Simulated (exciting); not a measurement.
## Se K-edge absorption of MgSe, all-electron BSE

Wanted: the near-edge spectrum and the bound core excitons at the Se K edge of MgSe.

Calculated with exciting sodium; X-ray absorption, core-level Bethe-Salpeter equation, exchange and statically screened direct term, Tamm-Dancoff, all-electron LAPW+lo PBE.

Most raw output is cut from this account.

The database entry behind the starting cell differs from later determinations by our own check (0.1 to 0.3 % short, probably kX units), so it need not match the best structure at ambient conditions.

## (1) Starting point

The structure is cubic, space group Fm-3m (No. 225). Conventional cell: a = 5.451 Å, b = 5.451 Å, c = 5.451 Å, α = 90.00°, β = 90.00°, γ = 90.00°. Nearest to Se lie 6 Mg at 2.73 Å. Mg has 6 Se at 2.73 Å nearest. Farther neighbours and most contacts between anions are not listed.

Structure file:

```xyz
2
Lattice="0.0000 2.7255 2.7255 2.7255 0.0000 2.7255 2.7255 2.7255 0.0000" Properties=species:S:1:pos:R:3 pbc="T T T"
Se    2.7255    2.7255    2.7255
Mg    0.0000    0.0000    0.0000
```

Differences between curves are given as r.m.s. difference over r.m.s. height.

## (2) Ground state

The species files are the program's own, with muffin-tin radii set in the input.

input.xml reads:

```
<input>
  <title>MgSe</title>
  <structure speciespath="." autormt="false" epslat="1.0e-5">
    <crystal>
      <basevect>0.0000000000 5.1504485517 5.1504485517</basevect>
      <basevect>5.1504485517 0.0000000000 5.1504485517</basevect>
      <basevect>5.1504485517 5.1504485517 0.0000000000</basevect>
    </crystal>
    <species speciesfile="Se.xml" rmt="2.300">
      <atom coord="0.5000000000 0.5000000000 0.5000000000"/>
    </species>
    <species speciesfile="Mg.xml" rmt="2.300">
      <atom coord="0.0000000000 0.0000000000 0.0000000000"/>
    </species>
  </structure>
  <groundstate do="fromscratch" xctype="GGA_PBE" ngridk="4 4 4" rgkmax="7" gmaxvr="14" nempty="8" swidth="0.001" maxscl="100" epsengy="1e-5"/>
</input>
```

On the command line:

```sh
OMP_NUM_THREADS=1 mpirun -n 4 exciting
```

Elapsed: 18 s, on 4 MPI ranks of Arm Neoverse V2, shared host.

The warnings file holds hints only, no warning.

The mesh shows a gap of 1.80 eV. Core levels (Dirac, from the valence top):

```
atom  level  energy (eV)
  Se  2s1/2      -1599.5
  Se  2p1/2      -1434.1
  Se  2p3/2      -1392.4
  Se  3s1/2       -206.5
  Se  3p1/2       -149.9
  Se  3p3/2       -144.1
  Mg  1s1/2      -1255.1
```

## (3) A richer basis for the empty states

Each species file gets more local orbitals, built from u and its energy derivative at 0.15 Ha and u at 0.9 Ha.

input.xml is that of step 2.

SPECIES.xml, added lines reads:

```
<lo l="L">  <!-- L = 0, 1, 2 -->
  <wf matchingOrder="0" trialEnergy="0.1500" searchE="false"/>
  <wf matchingOrder="1" trialEnergy="0.1500" searchE="false"/>
  <wf matchingOrder="0" trialEnergy="0.9000" searchE="false"/>
</lo>
```

On the command line:

```sh
OMP_NUM_THREADS=1 mpirun -n 4 exciting
```

It took 15 s on 4 MPI ranks.

Against the first ground state the total energy moves by -4 meV an atom and the gap by 0.00 eV.

## (4) Screening, kernels and BSE for Se atom 1

The absorber has 6 Mg at 2.73 Å (octahedral, site symmetry m-3m).

Changes to input.xml since step 3:

```diff
@@ -15,3 +15,20 @@
   </structure>
-  <groundstate do="fromscratch" xctype="GGA_PBE" ngridk="4 4 4" rgkmax="7" gmaxvr="14" nempty="8" swidth="0.001" maxscl="100" epsengy="1e-5"/>
+  <groundstate do="skip" xctype="GGA_PBE" ngridk="4 4 4" rgkmax="7" gmaxvr="14" nempty="8" swidth="0.001" maxscl="100" epsengy="1e-5"/>
+  <xs xstype="BSE" ngridk="5 5 5" ngridq="5 5 5" vkloff="0.097 0.273 0.493" rgkmax="7" nempty="21" gqmax="3" lmaxapwwf="5" lmaxemat="2" broad="0.04300" tevout="true">
+    <energywindow intv="458.769 460.386" points="439"/>
+    <screening screentype="full" nempty="38"/>
+    <BSE xas="true" xasspecies="1" xasatom="1" xasedge="K" bsetype="singlet" nstlxas="1 17"/>
+    <qpointset>
+      <qpoint>0 0 0</qpoint>
+    </qpointset>
+    <plan>
+      <doonly task="xsgeneigvec"/>
+      <doonly task="writepmatxs"/>
+      <doonly task="scrgeneigvec"/>
+      <doonly task="scrwritepmat"/>
+      <doonly task="screen"/>
+      <doonly task="scrcoulint"/>
+      <doonly task="exccoulint"/>
+    </plan>
+  </xs>
 </input>
```

input.xml for the last start (plan only) reads:

```
  <plan>
    <doonly task="bse"/>
  </plan>
```

On the command line:

```sh
OMP_NUM_THREADS=1 mpirun -n 4 exciting
OMP_NUM_THREADS=4 exciting
```

Wall time 11 min (4 MPI ranks).

Wall time by task: xsgeneigvec 2.9 s, writepmatxs 6.5 s, scrgeneigvec 2.1 s, scrwritepmat 1.5 s, screen 61 s, scrcoulint 3.7 min, exccoulint 5.8 min, bse 32 s.

The Se K spectrum of Se atom 1 (energy from the Kohn–Sham onset, core level to the lowest empty state found on the meshes used, 12495.75 eV; the ground-state mesh sets it, and the shifted mesh has its lowest transition 0.14 eV above it; Im ε scaled to the maximum of the singlet run; cut below the end of the band set):

```
E (eV)  Im ε
  -8.0  0.03
  -7.5  0.03
  -7.0  0.03
  -6.5  0.03
  -6.0  0.04
  -5.5  0.04
  -5.0  0.04
  -4.5  0.05
  -4.0  0.06
  -3.5  0.06
  -3.0  0.08
  -2.5  0.09
  -2.0  0.11
  -1.5  0.13
  -1.0  0.16
  -0.5  0.21
   0.0  0.29
   0.5  0.40
   1.0  0.53
   1.5  0.67
   2.0  0.79
   2.5  0.85
   3.0  0.89
   3.5  0.94
   4.0  0.98
   4.5  1.00
   5.0  1.00
   5.5  0.98
   6.0  0.93
   6.5  0.85
   7.0  0.77
   7.5  0.70
   8.0  0.66
   8.5  0.63
   9.0  0.60
   9.5  0.55
  10.0  0.50
  10.5  0.45
  11.0  0.42
  11.5  0.39
  12.0  0.38
  12.5  0.38
  13.0  0.40
  13.5  0.42
  14.0  0.44
  14.5  0.47
  15.0  0.50
  15.5  0.51
  16.0  0.50
  16.5  0.49
  17.0  0.47
  17.5  0.44
  18.0  0.40
  18.5  0.37
  19.0  0.33
```

Maxima (height): 4.7 eV (1.00) and 15.6 eV (0.51).

The Hamiltonian has 4250 rows. The lowest groups of eigenvalues and the brightest ones, on the scale above (the program counts from the shifted mesh's onset, 0.14 eV higher). Core spinors bring spin-forbidden partners, so dark means forbidden by spin or by symmetry, and the shifted mesh splits states that symmetry would keep together:

```
energy (eV)  states within 10 meV  relative strength
     -0.215                     2              0.016
      0.048                     2              0.032
      0.146                     2              0.040
      0.322                     2               0.16
      0.338                     2               0.06
      0.481                     2              0.044
      1.979                     4               0.80
      2.093                     4               1.00
      2.224                     4               0.70
      4.250                     4               0.67
      5.070                     4               0.57
      5.362                     4               0.58
      6.003                     4               0.65
```

## (5) Independent particles

Changes to input.xml since step 4:

```diff
@@ -19,3 +19,3 @@
     <screening screentype="full" nempty="38"/>
-    <BSE xas="true" xasspecies="1" xasatom="1" xasedge="K" bsetype="singlet" nstlxas="1 17"/>
+    <BSE xas="true" xasspecies="1" xasatom="1" xasedge="K" bsetype="IP" nstlxas="1 17"/>
     <qpointset>
@@ -24,9 +24,3 @@
     <plan>
-      <doonly task="xsgeneigvec"/>
-      <doonly task="writepmatxs"/>
-      <doonly task="scrgeneigvec"/>
-      <doonly task="scrwritepmat"/>
-      <doonly task="screen"/>
-      <doonly task="scrcoulint"/>
-      <doonly task="exccoulint"/>
+      <doonly task="bse"/>
     </plan>
```

On the command line:

```sh
OMP_NUM_THREADS=4 exciting
```

Run time: 1.5 s. Hardware: 4 threads.

Maxima (height): 7.1 eV (0.83) and 17.7 eV (0.65). Against the singlet run the r.m.s. difference is 41 %. Moving the earlier curve by +2.6 eV leaves 20 %. The highest maximum lies at 7.1 eV (0.83), against 4.7 eV (1.00).

## (6) Exchange alone

Changes to input.xml since step 5:

```diff
@@ -19,3 +19,3 @@
     <screening screentype="full" nempty="38"/>
-    <BSE xas="true" xasspecies="1" xasatom="1" xasedge="K" bsetype="IP" nstlxas="1 17"/>
+    <BSE xas="true" xasspecies="1" xasatom="1" xasedge="K" bsetype="RPA" nstlxas="1 17"/>
     <qpointset>
```

On the command line:

```sh
OMP_NUM_THREADS=4 exciting
```

Wall time 33 s (4 threads).

Maxima (height): 7.1 eV (0.83) and 17.7 eV (0.65). The spectrum is that of the independent-particle run within 1 %.

## (7) A changed run

In this try the input is made faulty on purpose, to show what that does.

Changes to input.xml since step 6:

```diff
@@ -16,6 +16,6 @@
   <groundstate do="skip" xctype="GGA_PBE" ngridk="4 4 4" rgkmax="7" gmaxvr="14" nempty="8" swidth="0.001" maxscl="100" epsengy="1e-5"/>
-  <xs xstype="BSE" ngridk="5 5 5" ngridq="5 5 5" vkloff="0.097 0.273 0.493" rgkmax="7" nempty="21" gqmax="3" lmaxapwwf="5" lmaxemat="2" broad="0.04300" tevout="true">
+  <xs xstype="BSE" ngridk="3 3 3" ngridq="3 3 3" vkloff="0 0 0" rgkmax="7" nempty="21" gqmax="3" lmaxapwwf="5" lmaxemat="2" broad="0.04300" tevout="true">
     <energywindow intv="458.769 460.386" points="439"/>
     <screening screentype="full" nempty="38"/>
-    <BSE xas="true" xasspecies="1" xasatom="1" xasedge="K" bsetype="RPA" nstlxas="1 17"/>
+    <BSE xas="true" xasspecies="1" xasatom="1" xasedge="K" bsetype="singlet" nstlxas="1 17"/>
     <qpointset>
@@ -24,3 +24,9 @@
     <plan>
-      <doonly task="bse"/>
+      <doonly task="xsgeneigvec"/>
+      <doonly task="writepmatxs"/>
+      <doonly task="scrgeneigvec"/>
+      <doonly task="scrwritepmat"/>
+      <doonly task="screen"/>
+      <doonly task="scrcoulint"/>
+      <doonly task="exccoulint"/>
     </plan>
```

input.xml for the last start (plan only) reads:

```
  <plan>
    <doonly task="bse"/>
  </plan>
```

On the command line:

```sh
OMP_NUM_THREADS=1 mpirun -n 4 exciting
OMP_NUM_THREADS=4 exciting
```

Run time: 1.7 min. Hardware: 4 MPI ranks.

The input has a fault: a coarse mesh through the zone centre samples only symmetric points. In all it changes the k mesh from 5×5×5 to 3×3×3 and mesh offset from shifted to 0 0 0. The spectrum differs from the singlet run by 41 % r.m.s. The highest maximum lies at 4.7 eV (1.66), against 4.7 eV (1.00). The first bright state moves from 0.32 to 4.48 eV. The lowest bare transition of this run lies at 0.81 eV, against 0.14. A coarse mesh samples few band energies, and it inflates the long-range part of the attraction. Symmetric points repeat the same band energies.

```
E (eV)  first run  this run
  -8.0       0.03      0.02
  -7.0       0.03      0.03
  -6.0       0.04      0.03
  -5.0       0.04      0.04
  -4.0       0.06      0.04
  -3.0       0.08      0.06
  -2.0       0.11      0.08
  -1.0       0.16      0.11
   0.0       0.29      0.17
   1.0       0.53      0.27
   2.0       0.79      0.38
   3.0       0.89      0.61
   4.0       0.98      1.25
   5.0       1.00      1.61
   6.0       0.93      1.21
   7.0       0.77      0.78
   8.0       0.66      0.54
   9.0       0.60      0.39
  10.0       0.50      0.26
  11.0       0.42      0.24
  12.0       0.38      0.31
  13.0       0.40      0.38
  14.0       0.44      0.52
  15.0       0.50      0.84
  16.0       0.50      0.89
  17.0       0.47      0.56
  18.0       0.40      0.29
  19.0       0.33      0.17
```

## (8) The levels of theory side by side

```
  level  curve passes 0.15 (eV)  highest maximum (eV)  its height
     IP                     0.7                   7.1        0.83
    RPA                     0.7                   7.1        0.83
singlet                    -1.1                   4.7        1.00
```

```
E (eV)    IP   RPA  singlet
  -8.0  0.02  0.02     0.03
  -7.0  0.02  0.02     0.03
  -6.0  0.02  0.02     0.04
  -5.0  0.03  0.03     0.04
  -4.0  0.03  0.03     0.06
  -3.0  0.04  0.04     0.08
  -2.0  0.05  0.05     0.11
  -1.0  0.07  0.07     0.16
   0.0  0.11  0.11     0.29
   1.0  0.18  0.18     0.53
   2.0  0.29  0.29     0.79
   3.0  0.41  0.41     0.89
   4.0  0.50  0.50     0.98
   5.0  0.61  0.61     1.00
   6.0  0.74  0.74     0.93
   7.0  0.82  0.82     0.77
   8.0  0.78  0.78     0.66
   9.0  0.75  0.75     0.60
  10.0  0.71  0.71     0.50
  11.0  0.59  0.59     0.42
  12.0  0.49  0.49     0.38
  13.0  0.44  0.44     0.40
  14.0  0.45  0.45     0.44
  15.0  0.51  0.51     0.50
  16.0  0.58  0.58     0.50
  17.0  0.63  0.63     0.47
  18.0  0.64  0.64     0.40
  19.0  0.56  0.56     0.33
```

## (9) Results

| Quantity | Value |
| --- | --- |
| absorber and edge | Se K, atom 1 |
| surroundings | 6 Mg at 2.73 Å (octahedral, site symmetry m-3m) |
| first bright state | 0.32 eV from the Kohn–Sham onset, on this mesh |
| highest maximum | 4.7 eV |
| cost of the BSE run | 11 min on 4 MPI ranks of Arm Neoverse V2, shared host; the last task ran on as many threads |

In words: Is a core exciton bound? Undecided on this mesh: the first bright state (over 5 % of the brightest) lies at 0.32 eV from the Kohn–Sham onset and at 0.18 eV from the lowest bare transition of its own mesh; weaker or dark states reach down to -0.22 eV. Exchange alone changes the independent-particle spectrum by 0.0 % r.m.s. A mesh of 125 points doesn't converge binding energies. The kernel cutoff is low for a compact core orbital, so the effect of exchange is a lower bound. The zero comes from the unshifted 4×4×4 ground-state mesh; it is exact only where the band minimum lies on that mesh. The Kohn–Sham onset, 12496 eV, is no photon energy (tabulated edge of the element: 12658 eV): the scale needs a rigid shift. Bands and screening come from semilocal DFT, whose small gap overscreens. Vibrations and energy-dependent lifetimes are left out. The structure is a published determination, not relaxed.

[Logs are printed without paths, hosts, clocks, repeated set-up lines and the standing remarks that a program may print on its own settings, such as how far it seeks lower states.]

[Hosts, paths, dates, database ids (printed as entryN), source tags and the programs' standing remarks are cut or masked in the printed files.]
